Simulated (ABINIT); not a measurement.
**Beyond one shot: SrGaSiH (P3m1)**

How far does self-consistency move the gap of SrGaSiH (P3m1)?

Method: LDA and many-body steps on it, plane waves, in ABINIT 10.8.3.

Report form: the programs' logs are mostly left out.

## 1. The structure

The structure is trigonal, space group P3m1 (No. 156). The conventional cell has a = 4.188 Å, b = 4.188 Å, c = 5.003 Å, α = 90.00°, β = 90.00°, γ = 120.00°. Nearest to Sr lie 3 H at 2.47 Å and 3 Si at 3.28 Å and 3 Ga at 3.31 Å. Nearest to Ga lie 1 H at 1.77 Å and 3 Si at 2.47 Å. Nearest to Si lie 3 Ga at 2.47 Å and 3 Sr at 3.28 Å and 3 H at 3.33 Å. Nearest to H lie 1 Ga at 1.77 Å and 3 Sr at 2.47 Å. Farther neighbours are not listed.

Coordinates:

```cif
data_structure
_symmetry_space_group_name_H-M 'P 1'
_symmetry_Int_Tables_number 1
_cell_length_a 4.1881
_cell_length_b 4.1881
_cell_length_c 5.0025
_cell_angle_alpha 90.000
_cell_angle_beta 90.000
_cell_angle_gamma 120.000
_cell_volume 75.99
loop_
_atom_site_label
_atom_site_type_symbol
_atom_site_fract_x
_atom_site_fract_y
_atom_site_fract_z
_atom_site_occupancy
Sr1 Sr 0.00000 0.00000 0.00000 1
Ga2 Ga 0.66667 0.33333 0.54940 1
Si3 Si 0.33333 0.66667 0.44440 1
H4 H 0.66667 0.33333 0.90310 1
```

The cell and positions come from the Crystallography Open Database and are kept as given unless a step says otherwise.

## 2. Empty states on the mesh, 3×3×2 mesh, 74 bands

This step: ABINIT 10.8.3; DFT, LDA, plane waves, norm-conserving pseudopotentials.

The sums over transitions need many empty states on a uniform mesh; this step solves for them.

The input, run.abi:

```
acell 3*1.0 Angstrom
rprim 
  4.188100000006 -0.000000000001 0.000000000000
  -2.094050000002 3.627000993595 0.000000000000
  0.000000000000 0.000000000000 5.002500000000
ntypat 4
znucl 38 31 14 1
natom 4
typat 1 2 3 4
xred 
  0.000000000000 0.000000000000 0.000000000000
  0.666666666667 0.333333333333 0.549400000000
  0.333333333333 0.666666666667 0.444400000000
  0.666666666667 0.333333333333 0.903100000000
pp_dirpath "pseudos"
pseudos "Sr.upf, Ga.upf, Si.upf, H.upf"
ecut 45
ngkpt 3 3 2
nshiftk 1
shiftk 0 0 0
kptopt 1
chksymbreak 0
iscf -2
irdden 1
istwfk *1
nband 74
nbdbuf 6
tolwfr 1e-09
nstep 60
prtvol 0
indata_prefix "in"
outdata_prefix "out"
tmpdata_prefix "tmp"
```

Started as:

```console
$ OMP_NUM_THREADS=1 mpirun -n 8 abinit run.abi > log
```

The job ended after 16 s (8 MPI ranks of Arm Neoverse V2, shared host; peak memory 0.64 GiB).

Numbers from this step:

```
gap                                                           : 0.6675 eV
k of the valence top                                          : 0, 0, 0.5
k of the conduction bottom                                    : 0.3333, 0.3333, 0
least direct gap                                              : 0.8800 eV
k points computed                                             : 6
lowest point of the top converged band, above the valence top : 34.56 eV
```

On this mesh the gap is 0.667 eV.

The density comes from a self-consistent run that is not shown.

## 3. Screening, 3×3×2 mesh, 68 bands, screening to 106.1 eV

The RPA dielectric matrix is built and inverted for each q.

This step: RPA screening on LDA, plane waves, norm-conserving pseudopotentials.

Edit run.abi of step 2 so:

```diff
@@ -22,10 +22,11 @@
 chksymbreak 0
-iscf -2
-irdden 1
 istwfk *1
-nband 74
-nbdbuf 6
-tolwfr 1e-09
-nstep 60
-prtvol 0
+occopt 1
+irdwfk 1
+optdriver 3
+nband 68
+ecuteps 3.9
+inclvkb 2
+awtr 1
+symchi 1
 indata_prefix "in"
```

The job ended after 8.9 s (8 MPI ranks; peak memory 1.5 GiB).

Numbers from this step:

```
ε∞ with local fields, on this mesh, along the program's q direction : 41.36
the same without local fields                                       : 45.89
plasma frequency                                                    : 25.56 eV
plane waves in the screening matrix                                 : 201
```

Local fields lower ε∞ by 10 %. On a Γ-centred mesh this coarse the value itself is usually too large, while a short band sum pulls it down.

## 4. G0W0

The self-energy is evaluated for the states that the input lists, and the levels follow from it, in one-shot runs by the linearised quasiparticle equation.

This step: G0W0 on LDA, plane waves, norm-conserving pseudopotentials.

Edit run.abi of step 3 so:

```diff
@@ -25,8 +25,19 @@
 irdwfk 1
-optdriver 3
+optdriver 4
 nband 68
+gwcalctyp 0
+ecutsigx 45
+symsigma 1
+nkptgw 3
+kptgw 
+  0.0000000000 0.0000000000 0.5000000000
+  0.3333333333 0.3333333333 0.0000000000
+  0.0000000000 0.0000000000 0.0000000000
+bdgw 
+  16 21
+  17 20
+  17 21
 ecuteps 3.9
-inclvkb 2
-awtr 1
-symchi 1
+irdscr 1
+ppmodel 1
 indata_prefix "in"
```

It took 5.4 s on 8 MPI ranks; peak memory 0.58 GiB.

Numbers from this step:

- G0W0 gap on the points computed: 1.295 eV
- starting gap on the mesh: 0.6675 eV
- k of the valence top: 0, 0, 0.5
- k of the conduction bottom: 0.3333, 0.3333, 0
- Z at the valence top: 0.775
- Z at the conduction bottom: 0.793
- least direct G0W0 gap on the computed points: 1.729 eV

The gap on the mesh goes from 0.67 eV to 1.29 eV, a correction of +0.63 eV.

## 5. evGW0, cycle 1

This step: evGW0 on LDA, plane waves, norm-conserving pseudopotentials.

Edit run.abi of step 4 so:

```diff
@@ -27,14 +27,20 @@
 nband 68
-gwcalctyp 0
+gwcalctyp 10
 ecutsigx 45
 symsigma 1
-nkptgw 3
+nkptgw 6
 kptgw 
+  0.0000000000 0.0000000000 0.0000000000
+  0.3333333333 0.0000000000 0.0000000000
+  0.3333333333 0.3333333333 0.0000000000
   0.0000000000 0.0000000000 0.5000000000
-  0.3333333333 0.3333333333 0.0000000000
-  0.0000000000 0.0000000000 0.0000000000
+  0.3333333333 0.0000000000 0.5000000000
+  0.3333333333 0.3333333333 0.5000000000
 bdgw 
-  16 21
-  17 20
-  17 21
+  14 23
+  14 23
+  14 23
+  14 23
+  14 23
+  14 23
 ecuteps 3.9
```

The job ended after 15 s (8 MPI ranks; peak memory 1.9 GiB; 1.9 min of CPU time).

This step gave:

| Property | Result |
| --- | --- |
| quasiparticle gap on the mesh | 1.461 eV |
| gap of the density functional on the mesh | 0.6675 eV |
| k of the valence top | 0, 0, 0.5 |
| k of the conduction bottom | 0.3333, 0.3333, 0 |
| Z at the valence top | 0.775 |
| Z at the conduction bottom | 0.793 |
| least direct quasiparticle gap on the computed points | 1.972 eV |

Against G0W0 in ABINIT (3×3×2 mesh, 68 bands, screening to 106.1 eV, Godby-Needs plasmon pole), the gap moves by +0.166 eV. This first cycle still uses the starting levels; it takes the full correction, at all points of the mesh, and its linearised value is 1.295 eV.

## 6. evGW0, cycle 2

The corrected levels of the last cycle go back in.

Edit run.abi of step 5 so:

```diff
@@ -48,2 +48,3 @@
 ppmodel 1
+irdqps 1
 indata_prefix "in"
```

Elapsed: 15 s, on 8 MPI ranks; peak memory 2.1 GiB.

Numbers from this step:

- quasiparticle gap on the mesh: 1.355 eV
- gap of the density functional on the mesh: 0.6675 eV
- k of the valence top: 0, 0, 0.5
- k of the conduction bottom: 0.3333, 0.3333, 0
- least direct quasiparticle gap on the computed points: 1.785 eV

Against the cycle before, the gap moves by −0.106 eV.

## 7. evGW0, cycle 3

run.abi is that of step 6.

Run time: 15 s. Hardware: 8 MPI ranks; peak memory 1.9 GiB; 2 min of CPU time.

This step gave:

```yaml
quasiparticle_gap_on_the_mesh: 1.369 eV
gap_of_the_density_functional_on_the_mesh: 0.6675 eV
k_of_the_valence_top: 0, 0, 0.5
k_of_the_conduction_bottom: 0.3333, 0.3333, 0
least_direct_quasiparticle_gap_on_the_computed_points: 1.817 eV
```

Against the cycle before, the gap moves by +0.014 eV.

## 8. evGW0, cycle 4

run.abi is that of step 7.

The job ended after 15 s (8 MPI ranks; peak memory 1.9 GiB; 2 min of CPU time).

This step gave:

```yaml
quasiparticle_gap_on_the_mesh: 1.367 eV
gap_of_the_density_functional_on_the_mesh: 0.6675 eV
k_of_the_valence_top: 0, 0, 0.5
k_of_the_conduction_bottom: 0.3333, 0.3333, 0
least_direct_quasiparticle_gap_on_the_computed_points: 1.812 eV
```

Against the cycle before, the gap moves by −0.002 eV.

## 9. Screening, 3×3×2 mesh, 68 bands, screening to 106.1 eV

This step: RPA screening on LDA, plane waves, norm-conserving pseudopotentials.

Edit run.abi of step 8 so:

```diff
@@ -25,26 +25,13 @@
 irdwfk 1
-optdriver 4
+optdriver 3
 nband 68
+ecuteps 3.9
+inclvkb 2
+awtr 1
+symchi 1
 gwcalctyp 10
-ecutsigx 45
-symsigma 1
-nkptgw 6
-kptgw 
-  0.0000000000 0.0000000000 0.0000000000
-  0.3333333333 0.0000000000 0.0000000000
-  0.3333333333 0.3333333333 0.0000000000
-  0.0000000000 0.0000000000 0.5000000000
-  0.3333333333 0.0000000000 0.5000000000
-  0.3333333333 0.3333333333 0.5000000000
-bdgw 
-  14 23
-  14 23
-  14 23
-  14 23
-  14 23
-  14 23
-ecuteps 3.9
-irdscr 1
-ppmodel 1
-irdqps 1
+mbpt_sciss 0.720 eV
+nqptdm 1
+qptdm 
+  0 0 0
 indata_prefix "in"
```

It took 6.2 s on 8 MPI ranks; peak memory 1.5 GiB.

Numbers from this step:

```
ε∞ with local fields, on this mesh, along the program's q direction : 29.66
the same without local fields                                       : 32.24
plasma frequency                                                    : 25.56 eV
plane waves in the screening matrix                                 : 201
```

This screening uses the functional's bands under a rigid shift, the mean opening of the cycle before.

## 10. Screening, 3×3×2 mesh, 68 bands, screening to 106.1 eV

This step: RPA screening on LDA from quasiparticle energies, plane waves, norm-conserving pseudopotentials.

Edit run.abi of step 9 so:

```diff
@@ -31,7 +31,11 @@
 symchi 1
+irdqps 1
 gwcalctyp 10
-mbpt_sciss 0.720 eV
-nqptdm 1
+nqptdm 5
 qptdm 
-  0 0 0
+  0.3333333333 0.0000000000 0.0000000000
+  0.3333333333 0.3333333333 0.0000000000
+  0.0000000000 0.0000000000 0.5000000000
+  0.3333333333 0.0000000000 0.5000000000
+  0.3333333333 0.3333333333 0.5000000000
 indata_prefix "in"
```

The input, mrgscr.stdin:

```
2
merged
q0_SCR
out_SCR
1
```

Started as:

```console
$ OMP_NUM_THREADS=1 mpirun -n 8 abinit run.abi > log; mrgscr < mrgscr.stdin
```

The job ended after 6.1 s (8 MPI ranks; peak memory 1.2 GiB; 48 s of CPU time).

This step gave:

```yaml
plasma_frequency: 25.56 eV
plane_waves_in_the_screening_matrix: 201
```

This screening reads the quasiparticle levels of the cycle before.

## 11. evGW, cycle 1

This step: evGW on LDA, plane waves, norm-conserving pseudopotentials.

Edit run.abi of step 10 so:

```diff
@@ -25,12 +25,10 @@
 irdwfk 1
-optdriver 3
+optdriver 4
 nband 68
-ecuteps 3.9
-inclvkb 2
-awtr 1
-symchi 1
-irdqps 1
 gwcalctyp 10
-nqptdm 5
-qptdm 
+ecutsigx 45
+symsigma 1
+nkptgw 6
+kptgw 
+  0.0000000000 0.0000000000 0.0000000000
   0.3333333333 0.0000000000 0.0000000000
@@ -40,2 +38,13 @@
   0.3333333333 0.3333333333 0.5000000000
+bdgw 
+  14 23
+  14 23
+  14 23
+  14 23
+  14 23
+  14 23
+ecuteps 3.9
+irdscr 1
+ppmodel 1
+irdqps 1
 indata_prefix "in"
```

Started as:

```console
$ OMP_NUM_THREADS=1 mpirun -n 8 abinit run.abi > log
```

Elapsed: 15 s, on 8 MPI ranks; peak memory 1.9 GiB; 1.9 min of CPU time.

This step gave:

| Property | Result |
| --- | --- |
| quasiparticle gap on the mesh | 1.427 eV |
| gap of the density functional on the mesh | 0.6675 eV |
| k of the valence top | 0, 0, 0.5 |
| k of the conduction bottom | 0.3333, 0.3333, 0 |
| least direct quasiparticle gap on the computed points | 1.876 eV |

Against G0W0 in ABINIT (3×3×2 mesh, 68 bands, screening to 106.1 eV, Godby-Needs plasmon pole), the gap moves by +0.132 eV.

## 12. Screening, 3×3×2 mesh, 68 bands, screening to 106.1 eV

This step: RPA screening on LDA, plane waves, norm-conserving pseudopotentials.

Edit run.abi of step 11 so:

```diff
@@ -25,26 +25,13 @@
 irdwfk 1
-optdriver 4
+optdriver 3
 nband 68
+ecuteps 3.9
+inclvkb 2
+awtr 1
+symchi 1
 gwcalctyp 10
-ecutsigx 45
-symsigma 1
-nkptgw 6
-kptgw 
-  0.0000000000 0.0000000000 0.0000000000
-  0.3333333333 0.0000000000 0.0000000000
-  0.3333333333 0.3333333333 0.0000000000
-  0.0000000000 0.0000000000 0.5000000000
-  0.3333333333 0.0000000000 0.5000000000
-  0.3333333333 0.3333333333 0.5000000000
-bdgw 
-  14 23
-  14 23
-  14 23
-  14 23
-  14 23
-  14 23
-ecuteps 3.9
-irdscr 1
-ppmodel 1
-irdqps 1
+mbpt_sciss 0.792 eV
+nqptdm 1
+qptdm 
+  0 0 0
 indata_prefix "in"
```

Wall time 6.2 s (8 MPI ranks); peak memory 1.5 GiB; 48 s of CPU time.

This step gave:

```yaml
eps_infinity_with_local_fields_on_this_mesh_along_the_program_s_q_direction: 28.88
the_same_without_local_fields: 31.35
plasma_frequency: 25.56 eV
plane_waves_in_the_screening_matrix: 201
```

This screening uses the functional's bands under a rigid shift, the mean opening of the cycle before.

## 13. Screening, 3×3×2 mesh, 68 bands, screening to 106.1 eV

This step: RPA screening on LDA from quasiparticle energies, plane waves, norm-conserving pseudopotentials.

Edit run.abi of step 12 so:

```diff
@@ -31,7 +31,11 @@
 symchi 1
+irdqps 1
 gwcalctyp 10
-mbpt_sciss 0.792 eV
-nqptdm 1
+nqptdm 5
 qptdm 
-  0 0 0
+  0.3333333333 0.0000000000 0.0000000000
+  0.3333333333 0.3333333333 0.0000000000
+  0.0000000000 0.0000000000 0.5000000000
+  0.3333333333 0.0000000000 0.5000000000
+  0.3333333333 0.3333333333 0.5000000000
 indata_prefix "in"
```

mrgscr.stdin is that of step 10.

Started as:

```console
$ OMP_NUM_THREADS=1 mpirun -n 8 abinit run.abi > log; mrgscr < mrgscr.stdin
```

Elapsed: 6.2 s, on 8 MPI ranks; peak memory 1.2 GiB; 48 s of CPU time.

Numbers from this step:

* plasma frequency: 25.56 eV
* plane waves in the screening matrix: 201

This screening reads the quasiparticle levels of the cycle before.

## 14. evGW, cycle 2

This step: evGW on LDA, plane waves, norm-conserving pseudopotentials.

Edit run.abi of step 13 so:

```diff
@@ -25,12 +25,10 @@
 irdwfk 1
-optdriver 3
+optdriver 4
 nband 68
-ecuteps 3.9
-inclvkb 2
-awtr 1
-symchi 1
-irdqps 1
 gwcalctyp 10
-nqptdm 5
-qptdm 
+ecutsigx 45
+symsigma 1
+nkptgw 6
+kptgw 
+  0.0000000000 0.0000000000 0.0000000000
   0.3333333333 0.0000000000 0.0000000000
@@ -40,2 +38,13 @@
   0.3333333333 0.3333333333 0.5000000000
+bdgw 
+  14 23
+  14 23
+  14 23
+  14 23
+  14 23
+  14 23
+ecuteps 3.9
+irdscr 1
+ppmodel 1
+irdqps 1
 indata_prefix "in"
```

Started as:

```console
$ OMP_NUM_THREADS=1 mpirun -n 8 abinit run.abi > log
```

Elapsed: 15 s, on 8 MPI ranks; peak memory 2.1 GiB; 2 min of CPU time.

This step gave:

```
quasiparticle gap on the mesh                         : 1.428 eV
gap of the density functional on the mesh             : 0.6675 eV
k of the valence top                                  : 0, 0, 0.5
k of the conduction bottom                            : 0.3333, 0.3333, 0
least direct quasiparticle gap on the computed points : 1.874 eV
```

Against the cycle before, the gap moves by +0.001 eV.

## 15. The runs together

Times are wall times on 8 MPI ranks of Arm Neoverse V2, shared host, good to a factor of about two. A run's time includes the screening step that it read.

| run | mesh | bands | screening cutoff (eV) | DFT gap (eV) | gap on the mesh (eV) | direct (eV) | ε∞ used | time |
| --- | --- | --- | --- | --- | --- | --- | --- | --- |
| G0W0 | 3×3×2 | 68 | 106.1 | 0.667 | 1.295 | 1.729 | 41.36 | 14 s |
| evGW0, cycle 1 | 3×3×2 | 68 | 106.1 | 0.667 | 1.461 | 1.972 | 41.36 | 24 s |
| evGW0, cycle 2 | 3×3×2 | 68 | 106.1 | 0.667 | 1.355 | 1.785 | 41.36 | 24 s |
| evGW0, cycle 3 | 3×3×2 | 68 | 106.1 | 0.667 | 1.369 | 1.817 | 41.36 | 24 s |
| evGW0, cycle 4 | 3×3×2 | 68 | 106.1 | 0.667 | 1.367 | 1.812 | 41.36 | 24 s |
| evGW, cycle 1 | 3×3×2 | 68 | 106.1 | 0.667 | 1.427 | 1.876 | 29.66 | 27 s |
| evGW, cycle 2 | 3×3×2 | 68 | 106.1 | 0.667 | 1.428 | 1.874 | 28.88 | 28 s |

## 16. Outcome

```json
{
  "G0W0": "1.295 eV",
  "evGW0, cycle 1": "1.461 eV",
  "evGW0, cycle 2": "1.355 eV",
  "evGW0, cycle 3": "1.369 eV",
  "evGW0, cycle 4": "1.367 eV",
  "evGW, cycle 1": "1.427 eV",
  "evGW, cycle 2": "1.428 eV",
  "known limits": "not at the basis limit; mesh may overstate the screening; no spin-orbit coupling; coarse k mesh"
}
```

What this shows: Only the bands that the input lists are updated; the others, empty or deep, keep the functional's energies or take a rigid shift. The evGW loop starts from the last levels of evGW0, so its cycles and time come on top of those. evGW0 ends at 1.37 eV, +0.07 eV from G0W0, after 4 cycles that took 59 s beside the first screening; the last moved the gap by 0.002 eV. evGW ends at 1.43 eV, +0.13 eV from G0W0, after 2 cycles that took 54 s beside the first screening; the last moved the gap by 0.001 eV. The first cycle of evGW0 takes the full correction, without the factor Z, so it overshoots the one-shot value. Bands and cutoff are finite, so the gap is not at the basis limit. The miss can reach some tenths of an eV and take either sign; the mesh is an error of its own. A denser mesh or path gives a starting gap of 0.32 eV: the GW mesh misses a band edge, so its gaps are not the fundamental one. The 3×3×2 mesh is coarse for this cell, which bears on the long-range parts of exchange and screening. The RPA ε∞ on this mesh reaches over 25; with a narrow direct gap a coarse mesh can overstate it, and the correction is then too small. In the updated screening the q = 0 part is built from Kohn-Sham bands under a rigid shift, the other q from the quasiparticle levels. The many-body steps are scalar-relativistic: spin-orbit coupling is not in them.

[Paths, hosts, dates, memory and timing lines, banners, echoed tables and standing remarks are left out of the program output.]

[Logs are printed without paths, hosts, clocks, repeated set-up lines and the standing remarks that a program may print on its own settings, such as how far it seeks lower states.]

[Runs of the session that timed out or met a known fault of the program may be left out.]

[Hosts, paths, dates, database ids (printed as entryN), source tags and the programs' standing remarks are cut or masked in the printed files.]

[G0W0 gaps are taken among the corrected bands and points alone; a level outside them can change the order at an edge.]

[Where the unnamed code stands beside ABINIT at settings called matched, ABINIT's density can come from a denser mesh and the files from another edition; pairs whose starting gaps differed by over 0.03 eV were left out, so agreement reads better than it is.]
